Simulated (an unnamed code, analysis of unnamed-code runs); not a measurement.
## LiCl (Fm-3m):Sn_Li, energy along the line between two charge states (+2/+1)

How strongly does a change of charge at Sn_Li couple to the lattice of LiCl (Fm-3m)? We take a cell of 64 host atoms with 1 Li taken out and 1 Sn put in, with the states relaxed beforehand.

Calculated with the unnamed code; plane-wave PAW DFT, r2SCAN; two charge states of a defect supercell on the line between their minima, with what follows for optical transitions and capture.

## (1) Set-up

The cell holds 64 atoms: 31 Li, 32 Cl and 1 Sn. Its edges and angles: a = 10.224 Å, b = 10.224 Å, c = 10.224 Å, α = 90.0°, β = 90.0°, γ = 90.0°. It derives from LiCl (space group Fm-3m). Nearest the centre at fractional (0.500, 0.500, 0.500): Sn57 at 0.00 Å, Cl61 at 2.72 Å, Cl31 at 2.72 Å, Cl62 at 2.73 Å, Cl46 at 2.73 Å, Cl63 at 2.73 Å, Cl53 at 2.73 Å, Li27 at 3.76 Å. The cell carries charge +1.

The host's dielectric constants go in as inputs: 3.15 for the electrons alone, 9.36 with the ions, computed on the host (DFPT, PBEsol, on the LDA cell), and a cell off the functional's own equilibrium shifts the ionic part.

The cell's shortest repeat is 10.2 Å.

Found beforehand by place-levels on the two relaxed states: the level (+2/+1) lies 1.24 eV above the valence top of a gap of 7.29 eV (r2SCAN).

## (2) Charge +1 at its own minimum

This point is the zero of the line: the relaxed structure of the state that holds the electron.

The input, cc2.qp1.l0/input.yaml:

```yaml
crystal:
  lattice:
    - [10.22369116, 0.0, 0.0]
    - [0.0, 10.22369116, 0.0]
    - [0.0, 0.0, 10.22369116]
  atoms:
    - { symbol: Li, position: [0.00034859624, -9.259154e-05, -0.00033157716] }
    - { symbol: Li, position: [0.00041031257, 0.2478132271, 0.24768148803] }
    - { symbol: Li, position: [0.24828411094, -0.00019844592, 0.24752945563] }
    - { symbol: Li, position: [0.24839679548, 0.24774627201, -0.0003671099] }
    - { symbol: Cl, position: [0.00046380414, -0.00018377836, 0.24917422016] }
    - { symbol: Cl, position: [0.00049283739, 0.2493519203, -0.0003513527] }
    - { symbol: Cl, position: [0.24993618032, -0.0002257762, -0.00035860152] }
    - { symbol: Cl, position: [0.25203166375, 0.25134477408, 0.25121784012] }
    - { symbol: Li, position: [0.00027613807, 1.26054e-06, 0.49966614457] }
    - { symbol: Li, position: [0.000386228, 0.24780372401, 0.75164830728] }
    - { symbol: Li, position: [0.24833066309, -0.00021162233, 0.75179455382] }
    - { symbol: Li, position: [0.23972652609, 0.23924558537, 0.49962455175] }
    - { symbol: Cl, position: [0.00043070133, -0.00019701387, 0.75014010878] }
    - { symbol: Cl, position: [0.00041385896, 0.24765765885, 0.49967066721] }
    - { symbol: Cl, position: [0.24822613171, -0.00019103619, 0.49965062168] }
    - { symbol: Cl, position: [0.25200817691, 0.25137784296, 0.74808521934] }
    - { symbol: Li, position: [0.00029337667, 0.49984060726, -0.00026176763] }
    - { symbol: Li, position: [0.00037673884, 0.75187059791, 0.24760122862] }
    - { symbol: Li, position: [0.23973214525, 0.49970980945, 0.23911156819] }
    - { symbol: Li, position: [0.24835439596, 0.75185738522, -0.00028789718] }
    - { symbol: Cl, position: [0.00039414174, 0.49982245638, 0.24750247564] }
    - { symbol: Cl, position: [0.00045481044, 0.75030379436, -0.00032184647] }
    - { symbol: Cl, position: [0.24826122225, 0.49982316813, -0.00031630693] }
    - { symbol: Cl, position: [0.25200816277, 0.74815075877, 0.25130751151] }
    - { symbol: Li, position: [0.00032881581, 0.50052254582, 0.4998880459] }
    - { symbol: Li, position: [0.00035104969, 0.75191901733, 0.75182816025] }
    - { symbol: Li, position: [0.23980651192, 0.49974238117, 0.76027544561] }
    - { symbol: Li, position: [0.23980703564, 0.760373071, 0.49965157097] }
    - { symbol: Cl, position: [0.00038621871, 0.49986289925, 0.75182989282] }
    - { symbol: Cl, position: [0.00037384962, 0.75197724788, 0.49967073016] }
    - { symbol: Cl, position: [0.23352313398, 0.49966561702, 0.49963939424] }
    - { symbol: Cl, position: [0.25202535916, 0.74814992419, 0.74801847765] }
    - { symbol: Li, position: [0.500407819, -0.00023276302, -0.00042690601] }
    - { symbol: Li, position: [0.50049197404, 0.23914540512, 0.23903892937] }
    - { symbol: Li, position: [0.75241697184, -0.00025639997, 0.24763402887] }
    - { symbol: Li, position: [0.7525163099, 0.24778691217, -0.00034102413] }
    - { symbol: Cl, position: [0.50038437691, -0.00027025672, 0.24746557522] }
    - { symbol: Cl, position: [0.50040363088, 0.24763816406, -0.0003501622] }
    - { symbol: Cl, position: [0.75087465523, -0.00022959071, -0.0003653815] }
    - { symbol: Cl, position: [0.74890504498, 0.25123623945, 0.25114591782] }
    - { symbol: Li, position: [0.49990364667, -0.00017818845, 0.49955484428] }
    - { symbol: Li, position: [0.50048312422, 0.23914813124, 0.76019320317] }
    - { symbol: Li, position: [0.75245899535, -0.00021167803, 0.75165344912] }
    - { symbol: Li, position: [0.76103367695, 0.23919170355, 0.49961612134] }
    - { symbol: Cl, position: [0.50037144265, -0.00022037223, 0.7518057147] }
    - { symbol: Cl, position: [0.5006216954, 0.23308066874, 0.49962953521] }
    - { symbol: Cl, position: [0.75257774529, -0.0002036583, 0.49965030215] }
    - { symbol: Cl, position: [0.74890332352, 0.25129587725, 0.74816098908] }
    - { symbol: Li, position: [0.5000389808, 0.49976190864, -0.00029863594] }
    - { symbol: Li, position: [0.50044458989, 0.76034168868, 0.23908508245] }
    - { symbol: Li, position: [0.76095424606, 0.4996812522, 0.2390803305] }
    - { symbol: Li, position: [0.75243455951, 0.75180870124, -0.00030801907] }
    - { symbol: Cl, position: [0.50059438188, 0.49978537543, 0.23295313854] }
    - { symbol: Cl, position: [0.50038287057, 0.75194848603, -0.00035161881] }
    - { symbol: Cl, position: [0.75262019349, 0.49979921746, -0.00031734865] }
    - { symbol: Cl, position: [0.74888056384, 0.74822714134, 0.25122591057] }
    - { symbol: Sn, position: [0.50031887294, 0.4998364609, 0.49970389717] }
    - { symbol: Li, position: [0.50045632929, 0.76039042549, 0.76028397751] }
    - { symbol: Li, position: [0.76095147202, 0.49973841055, 0.76033870866] }
    - { symbol: Li, position: [0.76090715725, 0.76046341234, 0.49961393694] }
    - { symbol: Cl, position: [0.50056464127, 0.49973753921, 0.76645407112] }
    - { symbol: Cl, position: [0.50054003398, 0.76658021667, 0.49964222093] }
    - { symbol: Cl, position: [0.76701492244, 0.49965511944, 0.49957254958] }
    - { symbol: Cl, position: [0.74884733144, 0.74818899708, 0.74809175617] }
  host:
    repeats: [2, 2, 2]
    atoms:
      - { symbol: Li, position: [0.0, 0.0, 0.0] }
      - { symbol: Li, position: [0.0, 0.5, 0.5] }
      # ... 6 more atoms of the perfect host
total_charge: 1
basis:
  ecutwfc: 500
  xc_grid: 2
hamiltonian:
  xc: r2scan
kpoints:
  mp_grid: { grid: [1, 1, 1] }
scf:
  occupations: { method: fermi_dirac, width: 0.01 }
  max_iter: 100
output:
  forces: true
  charged_corrections:
    epsilon: 3.15
    static_epsilon: 9.36
    defect_position: [0.5, 0.5, 0.5]
  eigenvalues: true
checkpoint:
  read: "../qp1.relax_smeared.run"
  write: "../cc2.qp1.l0.run"
  compress: false
  write_wavefunctions: false
  write_every: 100000
```

Command:

```sh
$ dft run input.yaml --threads 4 --pin off --max-ram 14131MiB --backend cpu --events-out ev --progress --plain --runs-dir out
```

Numbers of over 12 decimals in the logs are rounded to 6 here.

Output:

```text
[... repeated set-up lines and file paths are left out, and long positions are rounded to six places ...]
Engine: dft, aarch64-unknown-linux-gnu
Pseudopotentials: kind: paw
Pseudopotential: Li, paw, valence charge 3, recommended cutoff 500 eV (meta_gga), Li.paw
Pseudopotential: Cl, paw, valence charge 7, recommended cutoff 500 eV (meta_gga), Cl.paw
Pseudopotential: Sn, paw, valence charge 14, recommended cutoff 500 eV (meta_gga), Sn.paw
Functional definition: r2SCAN
  parameter k0 = 0.174
  parameter k1 = 0.065
  parameter a1 = 4.9479
  exchange = r2scan_x(k0 = k0, k1 = k1, a1 = a1)
  correlation = r2scan_c
Crystal: 64 atoms, lattice volume = 1068.620 Å³
Basis set: ecut = 500 eV, 27201 PW (Γ), exchange–correlation on 150×150×150 points (8 copies of the dense FFT grid, shifted against one another)
Bands: 229, of which v1, the nominal top of the filled ones, is band 165 counted from 1 (164 counted from 0)
Symmetry: 1 space group operations
Space group: P1 (ITA 1), of the structure as read, at distance tolerance 1.0e-4 Å
k-points: 1
Non-local potential: Li, projectors of the file, l = 0: 3, l = 1: 2, l = 2: 1
Non-local potential: Cl, projectors of the file, l = 0: 2, l = 1: 2, l = 2: 2
Non-local potential: Sn, projectors of the file, l = 0: 2, l = 1: 2, l = 2: 2, l = 3: 2
PAW form: soft (Blöchl's): semilocal exchange-correlation on the pseudo side does not see the compensation charge
PAW frozen core: Cl, regenerated for the run's functional (the file was generated under x = pbe(κ = 0.804, μ = 0.219515), c = pbe(β = 0.066725))
PAW frozen core: Sn, regenerated for the run's functional (the file was generated under x = pbe(κ = 0.804, μ = 0.219515), c = pbe(β = 0.066725))
PAW one-centre angular grid: Li, 302 points (default); XC on 327 of its mesh's 2665 points in the sphere
PAW one-centre angular grid: Cl, 302 points (default); XC on 160 Gauss nodes
PAW one-centre angular grid: Sn, 590 points (default); XC on 249 of its mesh's 2787 points in the sphere
Initial density: read from a saved state, or passed on in memory by an earlier SCF of this step, an earlier step, the calling program or the single point that the run made first
Initial wavefunctions: those read from a saved state, or passed on in memory by an earlier step or the calling program
Functional: x = r2scan, c = r2scan; τ floored in thin density (d = 2e-4 eV/Å³)
SCF iter   1: F=—  HF=-47203.348293 eV  |F-HF|=—  |Δ(HF+E_count)|=         —  Δρ=7.26e-7  dr2=5.48e-9  dr2_τ=2.75e-10  ethr=5.26e-12  ⟨swp⟩=4.0  Hψ=550  notcnv=0
preconditioner: auto → Resta (q_TF=auto, 2.243 Å⁻¹)  ε∞=2.7  [insulator: Δε(μ)=4.403 eV  Ē_g=13.886 eV  σ=0.010 eV  W_gap=1.00  n_scr=202 (ndim 8)  ℏωp=18.2 eV  f_vac=0.000  D(μ)=0.00/eV (n_scr^D=0)  ε∞_Penn≈2.7]
SCF iter   2: F=-47203.348293 eV  HF=-47203.348293 eV  |F-HF|=1.80e-9  |Δ(HF+E_count)|=   3.23e-9  Δρ=4.58e-7  dr2=2.30e-9  dr2_τ=9.92e-11  ethr=1.66e-12  ⟨swp⟩=3.0  Hψ=399  notcnv=0
SCF 1 converged in 2 iterations: F = -47203.348293 eV  dr2 = 2.30e-9
  greatest PAW one-centre occupation: 0.999 electrons in one spin orbital (limit 2), on the Li atom at site 24 (counted from 0), in its partial waves of l = 0
SCF converged after 2 iterations
Free energy (F): -47203.348293 eV
Harris-Foulkes:  -47203.348293 eV  (|F-HF|=1.80e-9)
Internal energy: -47203.348293 eV  (E = F + TS)
E sigma→0 (E₀):  -47203.348293 eV
Fermi energy:    5.374203 eV
--- Per-component energies (eV) ---
  E_band       = -3524.001738
  E_kinetic    = 6040.593714
  E_local      = -11447.394983  (includes V_loc(G=0)·N_el)
  E_nonlocal   = -159.343150
  E_hartree    = 3697.103010
  E_xc         = -4057.912996
  E_vxc        = -4913.499371  (∫ρ·V_xc dr)
  E_paw        = -26160.767577  (= ΣΔE_a)
  E_vpaw       = -700.173867  (= ΣTr[D̂ρ^β])
  E_aug_tail   = -0.002138  (compensation charges beyond the density's cutoff)
  E_vtau       = 261.611742  (kinetic-family band-sum trace: ∫τ·v_τ [+ j·A + Jᵃ·Aᵃ] dr)
  E_ewald      = -15111.994476
  E_core_change = -3.629698  (= ΣΔE_core)
  E_smearing   = -0.000000  (= −TS)
  E_closure    = -0.000000  (closes the sum)
  E_deformation_potential = 11.755860  (in the stress; not in F)
  Σ components = -47203.348293   (vs F -47203.348293, Δ=0.00e0)
--- Forces (eV/Å), atoms counted from 1 ---
  atom   1  Li     0.00074051    -0.00091051    -0.00046838
  atom   2  Li    -0.00016846     0.00020084     0.00023405
  [... 24 atoms left out ...]
  atom  27  Li    -0.00025687     0.00004907    -0.00063054
  atom  28  Li    -0.00006378     0.00008961    -0.00014330
  [... 2 atoms left out ...]
  atom  31  Cl     0.00235323     0.00081364    -0.00011324
  [... 14 atoms left out ...]
  atom  46  Cl    -0.00218342     0.00092606     0.00021704
  [... 6 atoms left out ...]
  atom  53  Cl    -0.00158310    -0.00049312     0.00092772
  [... 3 atoms left out ...]
  atom  57  Sn    -0.00016132    -0.00109532    -0.00039154
  atom  58  Li     0.00037538    -0.00042064    -0.00059576
  [... 2 atoms left out ...]
  atom  61  Cl    -0.00114348     0.00022581    -0.00106266
  atom  62  Cl    -0.00086258    -0.00071679     0.00020738
  atom  63  Cl     0.00079315     0.00081143     0.00096653
  [... 1 atom left out ...]
  max |Σ_I F_I| component: 4.57e-4 eV/Å
--- Charged-cell corrections in eV (Makov–Payne, q = +1.000 e, ε = 3.150 of the electrons, 9.360 with the ions) ---
  F (periodic)     = -47203.348293  (uncorrected; the corrections below are reported, never added to it)
  E_corr1          = +0.634320  (monopole, q²α_M/2εL)
  F Makov-Payne    = n/a  (the rows are of the electrons' constant alone; dft place-levels tells what screens the charge)
  no potential alignment in this run, which stands beside a crystal: run the host's input off dft write-host-input, and read the two finished runs by dft place-levels (neither reads a slab, a wire or a sheet, whose cell leaves a vacuum)
--- Band table (eV) ---
  k-point 0: bands = ["-42.9775", "-42.9769", "-42.9764", "-42.9758", [... 221 left out ...] "12.5834", "12.6329", "12.6330", "12.7187"]
```

Elapsed: 9.7 s, on 4 threads of Arm Neoverse V1, shared host; peak memory 1.4 GiB; 33 s of CPU time.

## (3) Points between and beyond the minima

The two minima differ in many coordinates; the straight line between them reduces these to one, along which both energy curves can be drawn. Points beyond both ends test how harmonic the wells are.

Structures on the straight line R(λ) = R₀ + λ (R₁ − R₀), with the centre of mass held: λ = 0 is the minimum of charge +1, λ = 1 that of charge +2. Each run starts from a saved state.

One of them, charge +2, moment 1, at λ = -1:

The input cc2.qp2_M1.lm1/input.yaml repeats cc2.qp1.l0/input.yaml but for the atoms, which stand at λ = -1, and these sections:

```yaml
total_charge: 2
magnetization:
  spin_polarized: true
  initial_magnetization: 1
  spin_locking: { lock_magnetization: hard }
output:
  forces: true
  charged_corrections:
    epsilon: 3.15
    static_epsilon: 9.36
    defect_position: [0.5, 0.5, 0.5]
checkpoint:
  read: "../qp2_M1.relax_smeared.run"
  write: "../cc2.qp2_M1.lm1.run"
  compress: false
  write_wavefunctions: false
  write_every: 100000
```

Output:

```text
[...]
Warning: This run holds its total moment fixed (magnetization.spin_locking.lock_magnetization: hard) and mixes its density by anderson or broyden (scf.mixing.algorithm, typed or taken by auto). [...]
Warning: checkpoint.read: the run can stay near the saved state's solution: 64 site(s) moved relative to the saved geometry (max |Δs| = 2.931e-2 fractional); [...]
[...]
atom  58  Li     0.00010190     0.20790990     0.20834991
  [... 2 atoms left out ...]
  atom  61  Cl     0.00233019    -0.00242248    -1.64388680
  atom  62  Cl     0.00358972    -1.64491205    -0.00008111
  atom  63  Cl    -1.63902207    -0.00464868    -0.00070564
  [... 1 atom left out ...]
  max |Σ_I F_I| component: 4.75e-3 eV/Å
[...]
E_corr1          = +2.537280  (monopole, q²α_M/2εL)
[...]
--- Band table (eV) ---
[...]
[key lines of the parts left out:]
SCF converged after 18 iterations
Magnetization: 1.0000 μB (165.0000 up, 164.0000 down)
Free energy (F): -47204.564247 eV
Fermi energy:    1.884424 (↑ 3.925839, ↓ 1.884424) eV
```

Wall time 73 s (4 threads); peak memory 2.3 GiB.

One of them, charge +1, at λ = -1:

The input cc2.qp1.lm1/input.yaml has the atoms of cc2.qp2_M1.lm1/input.yaml; these sections differ:

```yaml
total_charge: 1
checkpoint:
  read: "../qp1.relax_smeared.run"
  write: "../cc2.qp1.lm1.run"
  compress: false
  write_wavefunctions: false
  write_every: 100000
```

Left out against it: magnetization.

Output:

```text
[...]
Crystal: 64 atoms, lattice volume = 1068.620 Å³
Basis set: ecut = 500 eV, 27201 PW (Γ), exchange–correlation on 150×150×150 points (8 copies of the dense FFT grid, shifted against one another)
Bands: 229, of which v1, the nominal top of the filled ones, is band 165 counted from 1 (164 counted from 0)
Symmetry: 1 space group operations
[...]
k-points: 1
[...]
atom  57  Sn     0.00312622    -0.00206168    -0.00044844
  atom  58  Li    -0.00016031     0.16710551     0.16728629
  [... 2 atoms left out ...]
  atom  61  Cl    -0.00177001     0.00064935    -1.30311458
  atom  62  Cl    -0.00056544    -1.30426623     0.00104908
  atom  63  Cl    -1.29823353    -0.00073373     0.00155157
  [... 1 atom left out ...]
  max |Σ_I F_I| component: 4.56e-3 eV/Å
[...]
E_corr1          = +0.634320  (monopole, q²α_M/2εL)
[...]
--- Band table (eV) ---
[...]
[key lines of the parts left out:]
SCF converged after 7 iterations
Free energy (F): -47202.642264 eV
Fermi energy:    4.179044 eV
```

Wall time 18 s (4 threads); peak memory 1.5 GiB.

Energies over each state's lowest point (eV):

| λ | Q (amu½ Å) | charge +2, moment 1 | charge +1 |
| --- | --- | --- | --- |
| -1 | -2.394 | 2.3266 * | 0.7060 |
| -0.5 | -1.197 | 1.4345 | 0.1794 |
| 0 | 0.000 | 0.6726 | 0.0000 |
| 0.25 | 0.599 | 0.3888 | 0.0457 |
| 0.5 | 1.197 | 0.1776 | 0.1856 |
| 0.75 | 1.796 | 0.0456 | 0.4243 |
| 1 | 2.394 | 0.0000 | 0.7667 |
| 1.5 | 3.592 | 0.2015 | 1.7838 |
| 2 | 4.789 | 0.8569 | 3.2862 |

A star marks a point that may lie on another electronic state: levels at the Fermi energy are partly filled, the spin density has changed much against the state's minimum, or the energy drops under the curve of the other points.

The 18 points took 11 min together, 22 s each at the median.

On a common scale the upper curve is charge +2 with an electron at the conduction bottom, so its minimum is set 6.05 eV (gap less level) over that of charge +1.

## (4) The curves put together

Each curve is fitted by a parabola E = ½ Ω² Q² through its own minimum; ħΩ is the phonon energy of the one effective mode and S = relaxation energy / ħΩ its Huang–Rhys factor.

Starred points are left out of the fits.

ΔQ = 2.394 amu½ Å, ΔR = 0.430 Å, so the mode's mass is 31.1 amu.

| state | ħΩ (meV) | relaxation energy (eV) | S | largest miss of the parabola (meV) |
| --- | --- | --- | --- | --- |
| charge +2, moment 1 | 31.4 | 0.673 | 21.43 | 181.1 |
| charge +1 | 34.3 | 0.767 | 22.35 | 100.7 |

The fit is rough: for the upper state it misses by up to 181 meV, the two points next to the minimum give ħΩ = 32 meV, and relaxation energy and ΔQ alone give 31 meV; for the lower state it misses by up to 101 meV, the two points next to the minimum give ħΩ = 32 meV, and relaxation energy and ΔQ alone give 33 meV.

(Part 1 of 2 ends here.)

[Logs are printed without paths, hosts, clocks, repeated set-up lines and the standing remarks that a program may print on its own settings, such as how far it seeks lower states.]

[Hosts, paths, dates, database ids (printed as entryN), source tags and the programs' standing remarks are cut or masked in the printed files.]

[For some hosts the program warned that the k-mesh of the response run may be too coarse for force constants and the static dielectric constant; such warnings are not shown here.]
